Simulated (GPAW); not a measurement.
# AlAs: accuracy against cost in an optics calculation

Numerical settings are varied one series at a time, to find where the response of AlAs stops changing and what that costs.

Calculated with GPAW 26.7.0; DFT, PBE, plane-wave PAW (GPAW data sets), scalar-relativistic, RPA, optical limit.

## 1. The structure

The structure is cubic, space group F-43m (No. 216). The conventional cell has a = 5.661 Å, b = 5.661 Å, c = 5.661 Å, α = 90.00°, β = 90.00°, γ = 90.00°. As has 4 Al at 2.45 Å nearest. Al has 4 As at 2.45 Å nearest. Farther neighbours are not listed.

## 2. Ground state

The self-consistent density comes first; it also tells whether there is a gap, which decides the occupations and the need for a Drude term.

gs.py

```python
from ase import Atoms
from ase.dft.bandgap import bandgap
from gpaw import GPAW, PW, FermiDirac

atoms = Atoms(['As', 'Al'],
              cell=[[0.000000000000, 2.830400000000, 2.830400000000],
                    [2.830400000000, 0.000000000000, 2.830400000000],
                    [2.830400000000, 2.830400000000, 0.000000000000]],
              scaled_positions=[[0.750000000000, 0.750000000000, 0.750000000000],
                                [0.000000000000, 0.000000000000, 0.000000000000]],
              pbc=[True, True, True])
atoms.calc = GPAW(mode=PW(500), xc='PBE', kpts={'size': (7, 7, 7), 'gamma': True},
                  occupations=FermiDirac(0.05), maxiter=150, txt='gs.txt')
print('energy (eV)', atoms.get_potential_energy())
print('Fermi level (eV)', atoms.calc.get_fermi_level())
print('valence electrons', atoms.calc.get_number_of_electrons())
print('gap (eV)', bandgap(atoms.calc, output=None)[0])
print('direct gap (eV)', bandgap(atoms.calc, direct=True, output=None)[0])
atoms.calc.write('gs.gpw')
```

Run with:

```bash
$ OMP_NUM_THREADS=1 python gs.py
```

Numbers of over 12 decimals in the logs are rounded to 6 here.

What it wrote:

```text
__  _  _
 | _ |_)|_||  |
 |__||  | ||/\| - 26.7.0

Versions:
  Python: 3.12.14
  ASE:    3.29.0
  Numpy:  2.5.5
  Scipy:  1.18.1
  Libxc:  7.0.0

Input parameters:
  mode=PW(ecut=500.0),
  kpts=MonkhorstPack(size=(7, 7, 7), gamma=True),
  maxiter=150,
  occupations=Occupations(name='fermi-dirac', width=0.05, fixmagmom=False),
  xc=XC(name='PBE')

Diagonalizing LCAO Hamiltonian
Converting LCAO to pw mode

[...]
|          6 |         8.603 |     0.000 |
|          7 |         8.603 |     0.000 |

Gap: 1.542 eV
Transition (v -> c):
  (s=0, k=0, n=3, [0.00, 0.00, 0.00]) -> (s=0, k=16, n=4, [0.43, 0.43, 0.00])
Direct/indirect transitions are different
Direct gap: 2.064 eV
Transition at: (s=0, k=0, n=3, [0.00, 0.00, 0.00])

--- standard output ---
energy (eV) -9.348281
Fermi level (eV) 5.066964
valence electrons 8.0
gap (eV) 1.541863
direct gap (eV) 2.063680
[key lines of the parts left out:]
Converged in 8 steps
Free energy:      -9.348281
dipole moment: (-6.366476, -6.366476, -6.366476)  # |e|*Ang
```

It took 4.9 s on 1 thread of Arm Neoverse V1, shared host; peak memory 0.13 GiB.

There is a gap, 1.54 eV on this mesh (points off the mesh can give less), so no carriers' term is needed.

## 3. Bands for the response

The response needs many more empty bands than the density does.

nscf.py

```python
from ase.dft.bandgap import bandgap
from gpaw import GPAW, FermiDirac

calc = GPAW('gs.gpw').fixed_density(kpts={'size': (11, 11, 11), 'gamma': True}, nbands=47, convergence={'bands': 41},
                                    occupations=FermiDirac(0.001), txt='nscf.txt')
print('gap (eV)', bandgap(calc, output=None)[0])
print('direct gap (eV)', bandgap(calc, direct=True, output=None)[0])
print('top band over the Fermi level (eV)', min(calc.get_eigenvalues(kpt=k)[40] for k in range(len(calc.get_ibz_k_points()))) - calc.get_fermi_level())
calc.write('full.gpw', mode='all')
```

Run with:

```bash
$ OMP_NUM_THREADS=1 python nscf.py
```

What it wrote:

```text
Diagonalizing LCAO Hamiltonian
Converting LCAO to pw mode
convergence criteria:
- Maximum integral of absolute [eigenst]ate change: 4e-08 eV^2 / valence electron
maximum number of iterations: 150

SCF iterations
|iter     |      energy | eigst |  dens |
|iter:   1||             | +4.12 |       |
|iter:   2||             | +2.79 |       |
|iter:   3||             | +1.82 |       |
[...]
|iter:  13||             | -6.62 |       |
|iter:  14||             | -7.04 |       |
|iter:  15||             | -7.50c|       |
SCF steps: 15
  __  _  _
 | _ |_)|_||  |
 |__||  | ||/\| - 26.7.0

Versions:
  Python: 3.12.14
  ASE:    3.29.0
  Numpy:  2.5.5
  Scipy:  1.18.1
  Libxc:  7.0.0

Input parameters:
  mode=PW(ecut=500.0),
  convergence={'bands': 41},
  gpts=array([21, 21, 21]),
  kpts=MonkhorstPack(size=(11, 11, 11), gamma=True),
  maxiter=150,
  nbands=47,
  occupations=Occupations(name='fermi-dirac', width=0.001, fixmagmom=False),
  parallel={},
  xc=XC(name='PBE')

--- standard output ---
gap (eV) 1.476547
direct gap (eV) 2.063680
top band over the Fermi level (eV) 40.750477
```

Elapsed: 86 s, on 1 thread; peak memory 0.2 GiB.

## 4. Dielectric function, RPA

Transitions between filled and empty bands, summed over the zone, give the optical response, so mesh, band count and broadening shape it.

The induced potential is part of this response.

df.py

```python
from gpaw.response.df import DielectricFunction

df = DielectricFunction('full.gpw', frequencies={'type': 'nonlinear', 'domega0': 0.03, 'omega2': 8},
                        ecut=60,
                        eta=0.15,
                        nbands=41,
                        txt='df.txt')
for direction in ['x']:
    df.get_dielectric_function(xc='RPA', direction=direction, filename=f'df_{direction}.csv')
```

Run with:

```bash
$ OMP_NUM_THREADS=1 python df.py
```

What it wrote:

```text
Using integrator: PointIntegrator
NonLinearFrequencyDescriptor(from 0.000 to 57.539 eV, 483 points)
Nonperiodic BCs:  [False False False]
Using integrator: PointIntegrator
NonLinearFrequencyDescriptor(from 0.000 to 57.539 eV, 483 points)
Nonperiodic BCs:  [False False False]

Calculating chi0 body with:
    Ground state adapter containing:
    Number of spins: 1
    Number of kpoints: 1331
    Number of irreducible kpoints: 56
    Number of completely occupied states: 4
    Number of partially occupied states: 4

    Linear response parametrization:
    q_c: [0.0, 0.0, 0.0]
[...]
Calculating chi0 optical extensions with:
    Ground state adapter containing:
    Number of spins: 1
    Number of kpoints: 1331
    Number of irreducible kpoints: 56
    Number of completely occupied states: 4
    Number of partially occupied states: 4

    Linear response parametrization:
    Number of frequency points: 483
    Planewave cutoff: 60.0
    Number of bands: 41
    Number of planewaves: 59
    Broadening (eta): 0.15
Integrating chi0 head and wings.

Symmetries of q_c:
    Direct symmetries (Uq -> q): 24
    Indirect symmetries (TUq -> q): 24
In total 48 allowed symmetries.

56 groups of equivalent kpoints. 95.792637% reduction.

Integral kind: spectral function wings
```

Wall time 7.3 s (1 thread); peak memory 0.27 GiB.

Values under the direct gap are tails of Lorentzian lines. Im ε, E ∥ x against photon energy; read off at these points:

photon energy (eV), Im ε, E ∥ x and a bar:
```
     0.00        0.0 
     0.50        0.1 
     1.00        0.1 
     1.50        0.3 
     2.00        1.0 #
     2.50        1.5 ##
     3.00        6.7 #########
     3.50        9.7 #############
     4.00       16.3 ######################
     4.24       22.0 ##############################
     4.50       16.7 #######################
     5.00       14.0 ###################
     5.50       12.3 #################
     6.00        6.0 ########
     6.50        5.4 #######
     7.00        4.9 #######
     7.50        3.5 #####
     8.00        3.1 ####
     8.50        2.1 ###
     9.00        2.2 ###
     9.50        1.6 ##
    10.00        1.8 ##
    10.50        1.1 ##
    11.00        1.1 #
    11.50        0.7 #
    12.00        0.7 #
    12.50        0.5 #
    13.00        0.4 #
    13.50        0.4 
    14.00        0.4 #
    14.50        0.3
```

The Im ε, E ∥ x has its highest peak at 4.24 eV. 

## 5. K-mesh of the sum at mesh points

A plain sum over mesh points converges slowly, because sharp features of the joint density of states are sampled at few places.

Edit df.py of step 4 so:

```diff
@@ -5,3 +5,3 @@
                         eta=0.15,
-                        nbands=41,
+                        nbands=28,
                         txt='df.txt')
```

Each run of this series follows a band step on its own mesh, and only the first axis is run.

| k-mesh of the sum at mesh points | electronic dielectric constant ε∞, mean over x, y and z (by symmetry where fewer were run) | against the last (%) | curve against the last (%) | time | memory (GiB) |
| --- | --- | --- | --- | --- | --- |
| 4×4×4 | 14.05 | +63.31 | 74.4 | 11 s | 0.26 |
| 6×6×6 | 10.04 | +16.73 | 39.4 | 18 s | 0.26 |
| 7×7×7 | 9.339 | +8.55 | 32.6 | 21 s | 0.26 |
| 11×11×11 | 8.604 | +0.00 | 0.0 | 94 s | 0.27 |

The curve's departure is the area between Im ε of a run and of the last, over the area under the last, as far as both reach. Times are for 1 thread of Arm Neoverse V1, shared host, the bands' step included.

The Im ε has structure finer than the step of the table below, so its rows give means over 0.25 eV, whole bins alone (the curve runs from 0 to 15.0 eV). Peaks (eV: height): 4×4×4 2.095: 12.2, 3.098: 40.1, 4.290: 47.9, 5.515: 18.3; 7×7×7 3.058: 16.4, 4.156: 31.5, 5.515: 11.0; 11×11×11 4.245: 22.1.

The runs together. Table of Im ε by photon energy; means over each step:

| photon energy (eV) | 4×4×4 | 7×7×7 | 11×11×11 |
| --- | --- | --- | --- |
| 0.25 | 0.0886 | 0.0406 | 0.0317 |
| 0.50 | 0.186 | 0.0841 | 0.0651 |
| 0.75 | 0.306 | 0.135 | 0.103 |
| 1.00 | 0.472 | 0.199 | 0.148 |
| 1.25 | 0.736 | 0.290 | 0.207 |
| 1.50 | 1.27 | 0.448 | 0.293 |
| 1.75 | 2.94 | 0.862 | 0.465 |
| 2.00 | 9.43 | 2.25 | 0.927 |
| 2.25 | 7.16 | 1.92 | 1.03 |
| 2.50 | 4.79 | 1.97 | 1.63 |
| 2.75 | 10.1 | 4.77 | 3.64 |
| 3.00 | 30.5 | 13.7 | 6.45 |
| 3.25 | 26.3 | 8.60 | 6.93 |
| 3.50 | 11.9 | 5.98 | 9.41 |
| 3.75 | 12.4 | 11.6 | 12.0 |
| 4.00 | 21.3 | 23.7 | 16.4 |
| 4.25 | 42.7 | 29.0 | 21.1 |
| 4.50 | 28.4 | 13.7 | 16.7 |
| 4.75 | 9.74 | 7.79 | 12.9 |
| 5.00 | 7.95 | 6.83 | 13.7 |
| 5.25 | 10.5 | 6.62 | 12.2 |
| 5.50 | 16.3 | 10.2 | 11.8 |
| 5.75 | 8.54 | 8.87 | 7.81 |
| 6.00 | 3.35 | 8.67 | 6.11 |
| 6.25 | 2.12 | 8.53 | 6.30 |
| 6.50 | 1.80 | 7.20 | 5.46 |
| 6.75 | 2.88 | 6.91 | 4.55 |
| 7.00 | 2.28 | 5.35 | 4.79 |
| 7.25 | 1.15 | 4.30 | 4.17 |
| 7.50 | 1.25 | 3.65 | 3.53 |
| 7.75 | 1.69 | 2.75 | 3.61 |
| 8.00 | 2.18 | 2.08 | 3.13 |
| 8.25 | 1.63 | 1.52 | 2.33 |
| 8.50 | 2.21 | 1.70 | 2.11 |
| 8.75 | 3.63 | 1.97 | 2.14 |
| 9.00 | 4.55 | 2.35 | 2.17 |
| 9.25 | 4.91 | 2.47 | 2.01 |
| 9.50 | 2.95 | 1.89 | 1.59 |
| 9.75 | 2.64 | 1.42 | 1.58 |
| 10.00 | 1.78 | 1.33 | 1.76 |
| 10.25 | 1.61 | 1.54 | 1.33 |
| 10.50 | 1.38 | 1.24 | 1.11 |
| 10.75 | 1.04 | 1.17 | 0.972 |
| 11.00 | 0.610 | 0.906 | 1.04 |
| 11.25 | 0.579 | 0.950 | 0.942 |
| 11.50 | 0.866 | 0.803 | 0.698 |
| 11.75 | 0.880 | 0.685 | 0.683 |
| 12.00 | 0.550 | 0.709 | 0.684 |
| 12.25 | 0.538 | 0.624 | 0.601 |
| 12.50 | 0.395 | 0.623 | 0.498 |
| 12.75 | 0.373 | 0.483 | 0.467 |
| 13.00 | 0.606 | 0.460 | 0.443 |
| 13.25 | 0.692 | 0.398 | 0.380 |
| 13.50 | 0.322 | 0.333 | 0.355 |
| 13.75 | 0.210 | 0.291 | 0.369 |
| 14.00 | 0.199 | 0.278 | 0.392 |
| 14.25 | 0.144 | 0.361 | 0.372 |
| 14.50 | 0.171 | 0.365 | 0.341 |
| 14.75 | 0.312 | 0.274 | 0.365 |

The last two runs still differ by 8.6 %, so the k-mesh of the sum at mesh points isn't converged to 1 % within this series. The curve still moves by 33 % between the last two runs.

## 6. Number of bands

Each empty band adds transitions at higher energy and a little to the static response.

Edit df.py of step 5 so:

```diff
@@ -5,3 +5,3 @@
                         eta=0.15,
-                        nbands=28,
+                        nbands=7,
                         txt='df.txt')
```

The other runs of the series differ from it in this setting alone.

| number of bands | electronic dielectric constant ε∞, mean over x, y and z (by symmetry where fewer were run) | against the last (%) | main peak (eV) | time | memory (GiB) |
| --- | --- | --- | --- | --- | --- |
| 7 bands | 8.372 | -2.69 | 4.28 | 89 s | 0.25 |
| 10 bands | 8.53 | -0.85 | 4.27 | 90 s | 0.25 |
| 15 bands | 8.56 | -0.51 | 4.27 | 91 s | 0.26 |
| 26 bands | 8.591 | -0.14 | 4.27 | 92 s | 0.27 |
| 41 bands | 8.604 | +0.00 | 4.27 | 94 s | 0.27 |

Times are for 1 thread of Arm Neoverse V1, shared host, the bands' step included.

The runs together. Im ε against photon energy; read off at these points:

| photon energy (eV) | 7 bands | 15 bands | 41 bands |
| --- | --- | --- | --- |
| 0.00 | 0 | 0 | 0 |
| 0.20 | 0.0248 | 0.0250 | 0.0252 |
| 0.40 | 0.0505 | 0.0508 | 0.0513 |
| 0.60 | 0.0782 | 0.0787 | 0.0793 |
| 0.80 | 0.109 | 0.110 | 0.111 |
| 1.00 | 0.145 | 0.146 | 0.147 |
| 1.20 | 0.190 | 0.191 | 0.192 |
| 1.40 | 0.248 | 0.250 | 0.252 |
| 1.60 | 0.335 | 0.337 | 0.340 |
| 1.80 | 0.503 | 0.505 | 0.509 |
| 2.00 | 0.954 | 0.958 | 0.963 |
| 2.20 | 0.993 | 0.997 | 1.00 |
| 2.40 | 1.16 | 1.17 | 1.18 |
| 2.60 | 2.22 | 2.23 | 2.25 |
| 2.80 | 3.95 | 3.97 | 4.00 |
| 3.00 | 6.65 | 6.69 | 6.74 |
| 3.20 | 6.85 | 6.88 | 6.93 |
| 3.40 | 7.57 | 7.64 | 7.72 |
| 3.60 | 10.4 | 10.5 | 10.6 |
| 3.80 | 12.3 | 12.5 | 12.7 |
| 4.00 | 15.7 | 16.0 | 16.3 |
| 4.20 | 20.6 | 21.0 | 21.3 |
| 4.24 | 21.3 | 21.7 | 22.0 |
| 4.29 | 21.6 | 21.8 | 22.0 |
| 4.40 | 19.5 | 19.5 | 19.6 |
| 4.60 | 13.5 | 13.7 | 13.8 |

From 10 bands on, the result stays within 1 % of the last run, at 96 % of its time.

## 7. Local-field cutoff

This series holds local fields. The dielectric matrix grows with this cutoff, and its cost grows faster.

df.py

```python
from gpaw.response.df import DielectricFunction

df = DielectricFunction('full.gpw', frequencies={'type': 'nonlinear', 'domega0': 0.03, 'omega2': 8},
                        ecut=10,
                        eta=0.15,
                        nbands=41,
                        txt='df.txt')
for direction in ['x']:
    df.get_dielectric_function(xc='RPA', direction=direction, filename=f'df_{direction}.csv')
```

The other runs of the series differ from it in this setting alone.

| local-field cutoff | electronic dielectric constant ε∞, mean over x, y and z (by symmetry where fewer were run) | against the last (%) | main peak (eV) | curve against the last (%) | time | memory (GiB) |
| --- | --- | --- | --- | --- | --- | --- |
| 10 eV | 9.862 | +14.79 | 4.22 | 17.4 | 93 s | 0.2 |
| 20 eV | 8.956 | +4.25 | 4.24 | 6.7 | 93 s | 0.2 |
| 40 eV | 8.818 | +2.63 | 4.25 | 3.7 | 93 s | 0.21 |
| 60 eV | 8.604 | +0.14 | 4.27 | 0.2 | 94 s | 0.27 |
| 100 eV | 8.592 | +0.00 | 4.27 | 0.0 | 96 s | 0.48 |
| 150 eV | 8.591 | +0.00 | 4.27 | 0.0 | 1.7 min | 0.82 |

Times are for 1 thread of Arm Neoverse V1, shared host, the bands' step included.

The runs together. The Im ε by photon energy; read off at these points:

| photon energy (eV) | 10 eV | 60 eV | 150 eV |
| --- | --- | --- | --- |
| 0.00 | 0 | 0 | 0 |
| 0.50 | 0.0781 | 0.0650 | 0.0648 |
| 1.00 | 0.177 | 0.147 | 0.147 |
| 1.50 | 0.345 | 0.290 | 0.290 |
| 2.00 | 1.08 | 0.963 | 0.961 |
| 2.50 | 1.83 | 1.54 | 1.54 |
| 3.00 | 7.99 | 6.74 | 6.72 |
| 3.50 | 12.3 | 9.75 | 9.71 |
| 4.00 | 21.9 | 16.3 | 16.2 |
| 4.20 | 27.9 | 21.3 | 21.2 |
| 4.24 | 27.9 | 22.0 | 21.9 |
| 4.50 | 18.7 | 16.7 | 16.7 |
| 5.00 | 16.7 | 14.0 | 13.9 |
| 5.50 | 13.0 | 12.3 | 12.3 |
| 6.00 | 6.72 | 5.98 | 5.98 |
| 6.50 | 5.51 | 5.42 | 5.42 |
| 7.00 | 5.13 | 4.86 | 4.86 |
| 7.50 | 3.58 | 3.49 | 3.49 |
| 8.00 | 2.71 | 3.13 | 3.13 |
| 8.50 | 2.10 | 2.13 | 2.13 |
| 9.00 | 2.02 | 2.16 | 2.16 |
| 9.50 | 1.37 | 1.57 | 1.57 |
| 10.00 | 1.41 | 1.82 | 1.82 |
| 10.50 | 0.876 | 1.13 | 1.13 |
| 11.00 | 0.862 | 1.06 | 1.06 |
| 11.50 | 0.526 | 0.680 | 0.681 |
| 12.00 | 0.555 | 0.688 | 0.689 |
| 12.50 | 0.394 | 0.489 | 0.490 |
| 13.00 | 0.377 | 0.447 | 0.448 |
| 13.50 | 0.335 | 0.350 | 0.351 |
| 14.00 | 0.389 | 0.392 | 0.392 |
| 14.50 | 0.330 | 0.332 | 0.333 |

From 60 eV on, the result stays within 1 % of the last run, at 94 % of its time. The whole curve is within 5 % from 40 eV on. The first run holds no local fields at all, since the cutoff lies under the shortest reciprocal vector.

## 8. Outcome

```
k-mesh of the sum at mesh points : not converged (8.604, 94 s)
number of bands                  : 10 bands (8.530, 90 s)
local-field cutoff               : 60 eV (8.604, 94 s)
```

Settings that hold the static response within 1 %: local-field cutoff: 60 eV; number of bands: 10 bands. Not converged here: k-mesh of the sum at mesh points. The static response is most sensitive to the k-mesh of the sum at mesh points, where the cheapest run is off by 63.3 %. For the whole curve within 5 %: local-field cutoff: 40 eV. Converging each setting alone doesn't prove that they hold together. Convergence concerns the numerics only. Excitons and phonon-assisted transitions are missing; PBE gaps are as a rule too small, which pulls the onset down and ε∞ up. The sum runs over mesh points, so small or evenly spaced maxima can still be ripples of the mesh.

[Machine, clock and banner lines and Python warnings are left out of the logs.]

[Logs are printed without paths, hosts, clocks, repeated set-up lines and the standing remarks that a program may print on its own settings, such as how far it seeks lower states.]

[Hosts, paths, dates, database ids (printed as entryN), source tags and the programs' standing remarks are cut or masked in the printed files.]
